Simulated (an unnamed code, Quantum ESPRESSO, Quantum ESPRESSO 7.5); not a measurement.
# Ag(100), 7 layers: vacuum level and surface dipole

How much energy does it take to lift an electron out of Ag(100), 7 layers, and how far do the settings matter?

Main program and level: Quantum ESPRESSO 7.5; plane-wave DFT, PBE, GBRV ultrasoft pseudopotentials (geometry and cross-check by the unnamed code with PAW datasets; geometry under PBE).

**Measured values to reproduce.**

For Ag (clean (100) face), “Anisotropic work function of elemental crystals” (2019, arxiv:1902.07811) quotes earlier work: work function (clean (100) face) 4.36 eV.

### 1. Set-up

The cell holds 7 atoms: 7 Ag. Its edges and angles: a = 2.892 Å, b = 2.892 Å, c = 28.270 Å, α = 90.0°, β = 90.0°, γ = 90.0°. It derives from Ag. Vacuum lies along c.

### 2. Geometry from the unnamed code

A relaxation in the unnamed code fixes the structure of this slab for the runs on it.

Input file input.yaml:

```yaml
crystal:
  lattice:
    - [2.8920667351, 0.0, 0.0]
    - [0.0, 2.8920667351, 0.0]
    - [0.0, 0.0, 28.27]
  atoms:
    - { symbol: Ag, position: [0.0, 0.0, 0.282985497] }
    - { symbol: Ag, position: [0.5, 0.5, 0.3553236647] }
    - { symbol: Ag, position: [0.0, 0.0, 0.4276618323] }
    - { symbol: Ag, position: [0.5, 0.5, 0.5] }
    - { symbol: Ag, position: [0.0, 0.0, 0.5723381677] }
    - { symbol: Ag, position: [0.5, 0.5, 0.6446763353] }
    - { symbol: Ag, position: [0.0, 0.0, 0.717014503] }
kpoints:
  mp_grid: { grid: [8, 8, 1] }
hamiltonian:
  xc: pbe
scf:
  occupations: { method: fermi_dirac, width: 0.1 }
  convergence: { dr2_threshold: 1.0e-08 }
efield:
  axis: 3
  dipole_correction: true
  ramp_position: 0.97
  ramp_width: 0.04
relax:
  f_tol: 0.01
  constraints: [{ sites: [2, 3, 4] }]
output:
  write_potential: true
  write_density: true
  volumetric_format: npy
```

The run is started by

```sh
dft run input.yaml --threads 4 --pin off --max-ram 8192MiB --backend cpu --events-out ev --progress --plain --runs-dir out
```

Numbers of over 12 decimals in the logs are rounded to 6 here.

Log:

```text
Engine: dft, x86_64-unknown-linux-gnu
Pseudopotentials: kind: paw
Pseudopotential: Ag, paw, valence charge 19, recommended cutoff 420 eV (normal), Ag.paw
Functional definition: PBE
  parameter kappa = 0.804
  parameter beta = 0.066725
  exchange = pbe_x(kappa = kappa, mu = beta*pi^2/3)
  correlation = pbe_c(beta = beta)
Crystal: 7 atoms, lattice volume = 236.452 Å³
Basis set: ecut = 420 eV, 4587 PW (Γ), exchange–correlation on 40×40×384 points (8 copies of the dense FFT grid, shifted against one another)
Bands: 80, of which v1, the nominal top of the filled ones, is band 67 counted from 1 (66 counted from 0)
Symmetry: 8 space group operations
k-points: 15 of 64
Non-local potential: Ag, projectors of the file, l = 0: 3, l = 1: 2, l = 2: 2, l = 3: 1
PAW form: soft (Blöchl's): semilocal exchange-correlation on the pseudo side does not see the compensation charge
PAW one-centre angular grid: Ag, 590 points (default); XC on 64 Gauss nodes
Initial density: superposition of atomic densities (neutral atoms: chi_scale 0, normalization atom), corrected by the library's trained network
Initial wavefunctions: pseudopotential atomic-orbital guess
Functional: x = pbe(κ = 0.804, μ = 0.219515), c = pbe(β = 0.066725)
SCF iter   1: F=—  HF=-53132.957364 eV  |F-HF|=—  |Δ(HF+E_count)|=         —  Δρ=1.20e-3  dr2=5.22e-2  ethr=1.77e-3  p=0.000 e·Å  D=1.53e-4 V/Å  ΔV_dip=-0.00 eV  dr2_dipole=2.43e-5  V_vac-E_F(+/−)=4.17/4.18 eV  ⟨swp⟩=6.8  Hψ=4661  notcnv=0  defer=33
efield: sawtooth ramp at fractional position 0.9700 (set: `efield.ramp_position`, or a place that a band, a saddle search or an elastic batch's reference lends), width 0.0400; the density the first Hamiltonian is built on has a dipole p = 0.000 e·Å; the dipole correction subtracts the counter field D = 1.53e-4 V/Å, which shifts the + side's vacuum level by -0.00 eV against the − side's; the planar-averaged density in the ramp window peaks in size at 5.8e-6 e/Å³
preconditioner: auto → LDOS  [metal: Δε(μ)=0.192 eV  Ē_g=9.500 eV  σ=0.100 eV  W_gap=0.39  n_scr=66 (ndim 8)  ℏωp=21.2 eV  f_vac=0.462  D(μ)=1.81/eV (n_scr^D=10)  β→1.0]
SCF iter   2: F=—  HF=-53132.961834 eV  |F-HF|=—  |Δ(HF+E_count)|=   4.47e-3  Δρ=1.10e-3  dr2=1.46e-2  ethr=3.93e-5  p=-0.000 e·Å  D=-3.06e-5 V/Å  ΔV_dip=0.00 eV  dr2_dipole=2.57e-6  V_vac-E_F(+/−)=4.38/4.38 eV  ⟨swp⟩=2.3  Hψ=2140  notcnv=0  defer=56
SCF iter   3: F=—  HF=-53132.960294 eV  |F-HF|=—  |Δ(HF+E_count)|=   1.54e-3  Δρ=2.56e-4  dr2=1.85e-4  ethr=1.10e-5  p=0.000 e·Å  D=1.60e-6 V/Å  ΔV_dip=-0.00 eV  dr2_dipole=9.44e-8  V_vac-E_F(+/−)=4.32/4.32 eV  ⟨swp⟩=2.0  Hψ=1585  notcnv=0  defer=56
SCF iter   4: F=—  HF=-53132.960265 eV  |F-HF|=—  |Δ(HF+E_count)|=   2.98e-5  Δρ=7.74e-5  dr2=1.34e-5  ethr=1.39e-7  p=0.000 e·Å  D=1.91e-6 V/Å  ΔV_dip=-0.00 eV  dr2_dipole=1.42e-10  V_vac-E_F(+/−)=4.33/4.33 eV  ⟨swp⟩=3.3  Hψ=2382  notcnv=0  defer=56
SCF iter   5: F=—  HF=-53132.960289 eV  |F-HF|=—  |Δ(HF+E_count)|=   2.40e-5  Δρ=3.01e-5  dr2=1.83e-6  ethr=1.01e-8  p=0.000 e·Å  D=5.95e-7 V/Å  ΔV_dip=-0.00 eV  dr2_dipole=5.09e-12  V_vac-E_F(+/−)=4.33/4.33 eV  ⟨swp⟩=2.3  Hψ=1721  notcnv=0  defer=56
SCF iter   6: F=—  HF=-53132.960260 eV  |F-HF|=—  |Δ(HF+E_count)|=   2.89e-5  Δρ=7.42e-6  dr2=2.02e-7  ethr=1.38e-9  p=0.000 e·Å  D=4.13e-7 V/Å  ΔV_dip=-0.00 eV  dr2_dipole=1.01e-11  V_vac-E_F(+/−)=4.33/4.33 eV  ⟨swp⟩=2.1  Hψ=1782  notcnv=0  defer=55
SCF iter   7: F=—  HF=-53132.960260 eV  |F-HF|=—  |Δ(HF+E_count)|=   4.38e-8  Δρ=2.41e-6  dr2=1.32e-8  ethr=1.52e-10  p=0.000 e·Å  D=3.60e-7 V/Å  ΔV_dip=-0.00 eV  dr2_dipole=6.39e-12  V_vac-E_F(+/−)=4.33/4.33 eV  ⟨swp⟩=2.0  Hψ=1697  notcnv=0  defer=55
SCF iter   8: F=-53132.960260 eV  HF=-53132.960260 eV  |F-HF|=2.10e-9  |Δ(HF+E_count)|=   1.65e-8  Δρ=6.93e-7  dr2=1.42e-9  ethr=7.52e-12  p=0.000 e·Å  D=3.85e-7 V/Å  ΔV_dip=-0.00 eV  dr2_dipole=3.36e-13  V_vac-E_F(+/−)=4.33/4.33 eV  ⟨swp⟩=8.3  Hψ=6959  notcnv=0
SCF 1 converged in 8 iterations: F = -53132.960260 eV  dr2 = 1.42e-9
  greatest PAW one-centre occupation: 1.000 electrons in one spin orbital (limit 2), on the Ag atom at site 3 (counted from 0), in its partial waves of l = 0
relax step   1: F+E_penalty+E_count = -53132.96025980 eV  Δ(F+E_penalty+E_count) = +0.000e0 eV  max|allowed force component| = 1.321e-1 eV/Å  Δτ_max = 0.0000 Å  (8 SCF iters, accepted)
Initial density: handed on by an earlier stage of this run
Initial wavefunctions: those handed on with the density
iter 1 solved again at ethr=6.16e-5 eV; its pass at ethr=3.10e-3 eV (dr2=8.19e-2 eV) is discarded
SCF iter   1: F=—  HF=-53133.001174 eV  |F-HF|=—  |Δ(HF+E_count)|=         —  Δρ=5.50e-3  dr2=7.41e-2  ethr=6.16e-5  p=-0.000 e·Å  D=-4.31e-7 V/Å  ΔV_dip=0.00 eV  dr2_dipole=6.43e-10  V_vac-E_F(+/−)=4.31/4.31 eV  ⟨swp⟩=2.0  Hψ=4767  notcnv=0  defer=54
efield: sawtooth ramp at fractional position 0.9700 (set: `efield.ramp_position`, or a place that a band, a saddle search or an elastic batch's reference lends), width 0.0400; the density the first Hamiltonian is built on has a dipole p = -0.000 e·Å; the dipole correction subtracts the counter field D = -4.31e-7 V/Å, which shifts the + side's vacuum level by +0.00 eV against the − side's; the planar-averaged density in the ramp window peaks in size at 1.9e-6 e/Å³
preconditioner: auto → LDOS  [metal: Δε(μ)=0.064 eV  Ē_g=9.414 eV  σ=0.100 eV  W_gap=0.15  n_scr=66 (ndim 8)  ℏωp=21.2 eV  f_vac=0.450  D(μ)=1.71/eV (n_scr^D=10)  β→1.0]
SCF iter   2: F=—  HF=-53132.998616 eV  |F-HF|=—  |Δ(HF+E_count)|=   2.56e-3  Δρ=4.63e-3  dr2=1.38e-1  ethr=5.57e-5  p=0.000 e·Å  D=7.24e-6 V/Å  ΔV_dip=-0.00 eV  dr2_dipole=1.12e-7  V_vac-E_F(+/−)=4.19/4.19 eV  ⟨swp⟩=2.0  Hψ=2119  notcnv=0  defer=54
SCF iter   3: F=—  HF=-53132.977603 eV  |F-HF|=—  |Δ(HF+E_count)|=   2.10e-2  Δρ=8.16e-4  dr2=1.70e-3  ethr=5.57e-5  p=0.000 e·Å  D=3.04e-6 V/Å  ΔV_dip=-0.00 eV  dr2_dipole=1.40e-8  V_vac-E_F(+/−)=4.31/4.31 eV  ⟨swp⟩=2.0  Hψ=1797  notcnv=0  defer=54
SCF iter   4: F=—  HF=-53132.977731 eV  |F-HF|=—  |Δ(HF+E_count)|=   1.27e-4  Δρ=7.74e-4  dr2=1.48e-3  ethr=1.28e-6  p=0.000 e·Å  D=8.39e-7 V/Å  ΔV_dip=-0.00 eV  dr2_dipole=2.33e-12  V_vac-E_F(+/−)=4.29/4.29 eV  ⟨swp⟩=2.9  Hψ=2287  notcnv=0  defer=54
SCF iter   5: F=—  HF=-53132.977365 eV  |F-HF|=—  |Δ(HF+E_count)|=   3.66e-4  Δρ=6.58e-5  dr2=8.64e-6  ethr=1.11e-6  p=0.000 e·Å  D=7.59e-7 V/Å  ΔV_dip=-0.00 eV  dr2_dipole=9.97e-11  V_vac-E_F(+/−)=4.30/4.30 eV  ⟨swp⟩=2.0  Hψ=1802  notcnv=0  defer=54
SCF iter   6: F=—  HF=-53132.977355 eV  |F-HF|=—  |Δ(HF+E_count)|=   1.03e-5  Δρ=2.71e-5  dr2=1.96e-6  ethr=6.50e-9  p=0.000 e·Å  D=1.21e-7 V/Å  ΔV_dip=-0.00 eV  dr2_dipole=1.86e-12  V_vac-E_F(+/−)=4.30/4.30 eV  ⟨swp⟩=2.9  Hψ=2261  notcnv=0  defer=72
SCF iter   7: F=—  HF=-53132.977355 eV  |F-HF|=—  |Δ(HF+E_count)|=   9.60e-8  Δρ=6.71e-6  dr2=7.42e-8  ethr=1.47e-9  p=0.000 e·Å  D=6.20e-8 V/Å  ΔV_dip=-0.00 eV  dr2_dipole=7.77e-13  V_vac-E_F(+/−)=4.30/4.30 eV  ⟨swp⟩=2.0  Hψ=1693  notcnv=0  defer=72
SCF iter   8: F=—  HF=-53132.977355 eV  |F-HF|=—  |Δ(HF+E_count)|=   5.01e-8  Δρ=2.59e-6  dr2=2.37e-8  ethr=7.52e-12  p=0.000 e·Å  D=9.15e-8 V/Å  ΔV_dip=-0.00 eV  dr2_dipole=7.58e-13  V_vac-E_F(+/−)=4.30/4.30 eV  ⟨swp⟩=9.1  Hψ=7782  notcnv=0
SCF iter   9: F=-53132.977355 eV  HF=-53132.977355 eV  |F-HF|=6.69e-10  |Δ(HF+E_count)|=   8.43e-9  Δρ=8.72e-7  dr2=1.55e-9  ethr=7.52e-12  p=0.000 e·Å  D=9.55e-8 V/Å  ΔV_dip=-0.00 eV  dr2_dipole=6.09e-16  V_vac-E_F(+/−)=4.30/4.30 eV  ⟨swp⟩=8.5  Hψ=7034  notcnv=0
SCF 2 converged in 9 iterations: F = -53132.977355 eV  dr2 = 1.55e-9
relax step   2: F+E_penalty+E_count = -53132.97735483 eV  Δ(F+E_penalty+E_count) = -1.710e-2 eV  max|allowed force component| = 8.111e-2 eV/Å  Δτ_max = 0.1892 Å  (9 SCF iters, accepted)
SCF iter   1: F=—  HF=-53132.988865 eV  |F-HF|=—  |Δ(HF+E_count)|=         —  Δρ=2.18e-3  dr2=1.14e-2  ethr=8.55e-5  p=0.000 e·Å  D=4.29e-7 V/Å  ΔV_dip=-0.00 eV  dr2_dipole=1.29e-10  V_vac-E_F(+/−)=4.31/4.31 eV  ⟨swp⟩=4.9  Hψ=3021  notcnv=0  defer=73
efield: sawtooth ramp at fractional position 0.9700 (set: `efield.ramp_position`, or a place that a band, a saddle search or an elastic batch's reference lends), width 0.0400; the density the first Hamiltonian is built on has a dipole p = 0.000 e·Å; the dipole correction subtracts the counter field D = 4.29e-7 V/Å, which shifts the + side's vacuum level by -0.00 eV against the − side's; the planar-averaged density in the ramp window peaks in size at 5.9e-7 e/Å³
preconditioner: auto → LDOS  [metal: Δε(μ)=0.227 eV  Ē_g=9.434 eV  σ=0.100 eV  W_gap=0.47  n_scr=66 (ndim 8)  ℏωp=21.2 eV  f_vac=0.453  D(μ)=1.74/eV (n_scr^D=10)  β→1.0]
SCF iter   2: F=—  HF=-53132.988802 eV  |F-HF|=—  |Δ(HF+E_count)|=   6.33e-5  Δρ=2.03e-3  dr2=2.00e-2  ethr=8.55e-6  p=0.000 e·Å  D=1.14e-7 V/Å  ΔV_dip=-0.00 eV  dr2_dipole=1.17e-9  V_vac-E_F(+/−)=4.37/4.37 eV  ⟨swp⟩=2.5  Hψ=2374  notcnv=0  defer=76
SCF iter   3: F=—  HF=-53132.985101 eV  |F-HF|=—  |Δ(HF+E_count)|=   3.70e-3  Δρ=3.91e-4  dr2=2.90e-4  ethr=8.55e-6  p=0.000 e·Å  D=2.97e-7 V/Å  ΔV_dip=-0.00 eV  dr2_dipole=5.06e-10  V_vac-E_F(+/−)=4.31/4.31 eV  ⟨swp⟩=2.0  Hψ=1802  notcnv=0  defer=76
SCF iter   4: F=—  HF=-53132.985063 eV  |F-HF|=—  |Δ(HF+E_count)|=   3.89e-5  Δρ=2.75e-4  dr2=1.59e-4  ethr=2.18e-7  p=0.000 e·Å  D=4.86e-7 V/Å  ΔV_dip=-0.00 eV  dr2_dipole=4.36e-12  V_vac-E_F(+/−)=4.31/4.31 eV  ⟨swp⟩=3.0  Hψ=2379  notcnv=0  defer=76
SCF iter   5: F=—  HF=-53132.985034 eV  |F-HF|=—  |Δ(HF+E_count)|=   2.83e-5  Δρ=8.24e-5  dr2=1.63e-5  ethr=1.20e-7  p=0.000 e·Å  D=3.89e-7 V/Å  ΔV_dip=-0.00 eV  dr2_dipole=2.23e-12  V_vac-E_F(+/−)=4.31/4.31 eV  ⟨swp⟩=2.0  Hψ=1561  notcnv=0  defer=76
SCF iter   6: F=—  HF=-53132.985041 eV  |F-HF|=—  |Δ(HF+E_count)|=   6.82e-6  Δρ=1.79e-5  dr2=8.53e-7  ethr=1.23e-8  p=0.000 e·Å  D=2.72e-7 V/Å  ΔV_dip=-0.00 eV  dr2_dipole=1.17e-14  V_vac-E_F(+/−)=4.31/4.31 eV  ⟨swp⟩=2.1  Hψ=1928  notcnv=0  defer=76
SCF iter   7: F=—  HF=-53132.985026 eV  |F-HF|=—  |Δ(HF+E_count)|=   1.49e-5  Δρ=3.03e-6  dr2=3.60e-8  ethr=6.41e-10  p=0.000 e·Å  D=2.40e-7 V/Å  ΔV_dip=-0.00 eV  dr2_dipole=7.32e-13  V_vac-E_F(+/−)=4.31/4.31 eV  ⟨swp⟩=2.1  Hψ=1849  notcnv=0  defer=76
SCF iter   8: F=-53132.985026 eV  HF=-53132.985026 eV  |F-HF|=5.25e-9  |Δ(HF+E_count)|=   2.09e-8  Δρ=1.41e-6  dr2=8.26e-9  ethr=7.52e-12  p=0.000 e·Å  D=2.28e-7 V/Å  ΔV_dip=-0.00 eV  dr2_dipole=1.39e-12  V_vac-E_F(+/−)=4.31/4.31 eV  ⟨swp⟩=8.7  Hψ=7128  notcnv=0
SCF 3 converged in 8 iterations: F = -53132.985026 eV  dr2 = 8.26e-9
relax step   3: F+E_penalty+E_count = -53132.98502616 eV  Δ(F+E_penalty+E_count) = -7.671e-3 eV  max|allowed force component| = 6.613e-3 eV/Å  Δτ_max = 0.0717 Å  (8 SCF iters, accepted)
NSCF: frozen V_eff on 15 k-points
the band table was solved once a step of the walk had ended and its energy, with any forces and stress, was formed, with the checks that follow a solve (5731 applications of the Hamiltonian). They found nothing against the state; the energy, forces and stress were not computed again (output.eigenvalues in the input reference)
WARN: The output density's exchange-correlation potential varies sharply where the density is thin. Do not read a vacuum level from v_tot or v_xc, or from such a field of the output density. On a cell that repeats whose density bears no net charge and no dipole along the vacuum's axis use v_es (v_loc + v_h of the components); under efield.dipole_correction with no amplitude use v_es + v_field, which holds any externa [...]
SCF converged after 8 iterations
Free energy (F): -53132.985026 eV
Harris-Foulkes:  -53132.985026 eV  (|F-HF|=5.25e-9)
Internal energy: -53132.925857 eV  (E = F + TS)
E sigma→0 (E₀):  -53132.955441 eV
Entropy (-TS):   -0.059169 eV (-8.453 meV/atom)
Fermi energy:    6.647748 eV
Dipole field:    D = -0.000001 V/Å  (p = -0.000002 e·Å, saw-weighted, corrected)
Work function:   Φ+ = 4.3113 eV   Φ− = 4.3113 eV
Levels:          The Fermi level and band energies are counted from a zero that moves with the ramp; work functions are not
--- Per-component energies (eV) ---
  E_band       = -3044.842998
  E_kinetic    = 3690.532473
  E_local      = -230722.019640  (includes V_loc(G=0)·N_el)
  E_nonlocal   = 561.237271
  E_hartree    = 113975.144955
  E_xc         = -1292.247533
  E_vxc        = -1641.647582  (∫ρ·V_xc dr)
  E_paw        = -27315.562554  (= ΣΔE_a)
  E_vpaw       = -2883.239376  (= ΣTr[D̂ρ^β])
  E_aug_tail   = 0.002284  (compensation charges beyond the density's cutoff)
  E_efield     = 0.000000  (sawtooth field / dipole correction)
  E_vefield    = 0.000046  (∫n·V_field dr)
  E_ewald      = 87969.986885
  E_smearing   = -0.059169  (= −TS)
  E_closure    = 0.000000  (closes the sum)
  Σ components = -53132.985026   (vs F -53132.985026, Δ=0.00e0)
--- Forces (eV/Å), atoms counted from 1 ---
  atom   1  Ag    -0.00000000     0.00000000    -0.00248635
  atom   2  Ag    -0.00000000     0.00000000    -0.00661280
  atom   3  Ag     0.00000000     0.00000000    -0.19797475
  atom   4  Ag    -0.00000000     0.00000000     0.00000003
  atom   5  Ag    -0.00000000     0.00000000     0.19797477
  atom   6  Ag     0.00000000     0.00000000     0.00661267
  atom   7  Ag    -0.00000000     0.00000000     0.00248644
  max |Σ_I F_I| component: 1.19e-8 eV/Å
--- Band table (eV; the first three rows and the last of 15) ---
  k-point 0: bands = [... 63 lower, 3.6615, 3.6956, 3.8492, 3.8492, 4.1302, 5.7003, 7.1652, 7.9620, ... 9 higher]
  k-point 1: bands = [... 63 lower, 3.6135, 3.6940, 3.7503, 3.8347, 4.7533, 6.2496, 7.6992, 8.6322, ... 9 higher]
  k-point 2: bands = [... 63 lower, 3.6651, 3.7343, 3.7420, 4.3895, 5.7742, 7.3685, 8.9374, 10.1528, ... 9 higher]
  k-point 14: bands = [... 63 lower, 8.7134, 8.7134, 9.6546, 9.6546, 10.8461, 10.8461, 12.3234, 12.3234, ... 9 higher]
--- Relaxed structure (3 steps of the walk, 3 accepted, 0 SCFs on fresh bases) ---
  F+E_penalty+E_count = -53132.98502616 eV   max|allowed force component| = 6.613e-3 eV/Å
  atoms:
    - { symbol: Ag, position: [0, 0.0, 0.278828] }
    - { symbol: Ag, position: [0.500000, 0.500000, 0.352566] }
    - { symbol: Ag, position: [0.0, 0.0, 0.4276618323] }
    - { symbol: Ag, position: [0.500000, 0.500000, 0.500000] }
    - { symbol: Ag, position: [0.0, 0.0, 0.5723381677] }
    - { symbol: Ag, position: [0.500000, 0.500000, 0.647434] }
    - { symbol: Ag, position: [0, 0.0, 0.721172] }
```

Run time: 11 s. Hardware: 4 threads of Intel Xeon Platinum 8559C (Emerald Rapids), shared host; peak memory 0.82 GiB; 38 s of CPU time.

The steps of the relaxation:

```
step  energy less that of the first step (eV)  largest force component (eV/Å)
   1                                   0.0000                          0.1321
   2                                  -0.0171                          0.0811
   3                                  -0.0248                          0.0066
```

The atoms that moved most (Å):

```
atom     dx     dy      dz  length
 Ag7  0.000  0.000   0.118   0.118
 Ag1  0.000  0.000  -0.118   0.118
 Ag6  0.000  0.000   0.078   0.078
 Ag2  0.000  0.000  -0.078   0.078
```

The relaxation lowers the energy by 4 meV an atom. Held were the atoms numbered 3, 4 and 5; the forces quoted are those on the free ones.

This step gave:

| Item | Value |
| --- | --- |
| free energy | -53132.9850 eV |
| energy at zero smearing | -53132.9554 eV |
| smearing term TS | 0.05917 eV |
| Fermi energy | 6.648 eV |
| symmetry operations | 8 |
| work function of the upper face | 4.311 eV |
| work function of the lower face | 4.311 eV |
| dipole along the normal | -1.61e-6 e·Å |

[end of part 1 of 6]

[Logs are printed without paths, hosts, clocks, repeated set-up lines and the standing remarks that a program may print on its own settings, such as how far it seeks lower states.]

[Hosts, paths, dates, database ids (printed as entryN), source tags and the programs' standing remarks are cut or masked in the printed files.]

[Maps of the electrostatic potential energy from the unnamed code leave out the sawtooth potential of an applied field or a dipole correction, so their vacuum need not be flat; planar profiles and work functions include it.]
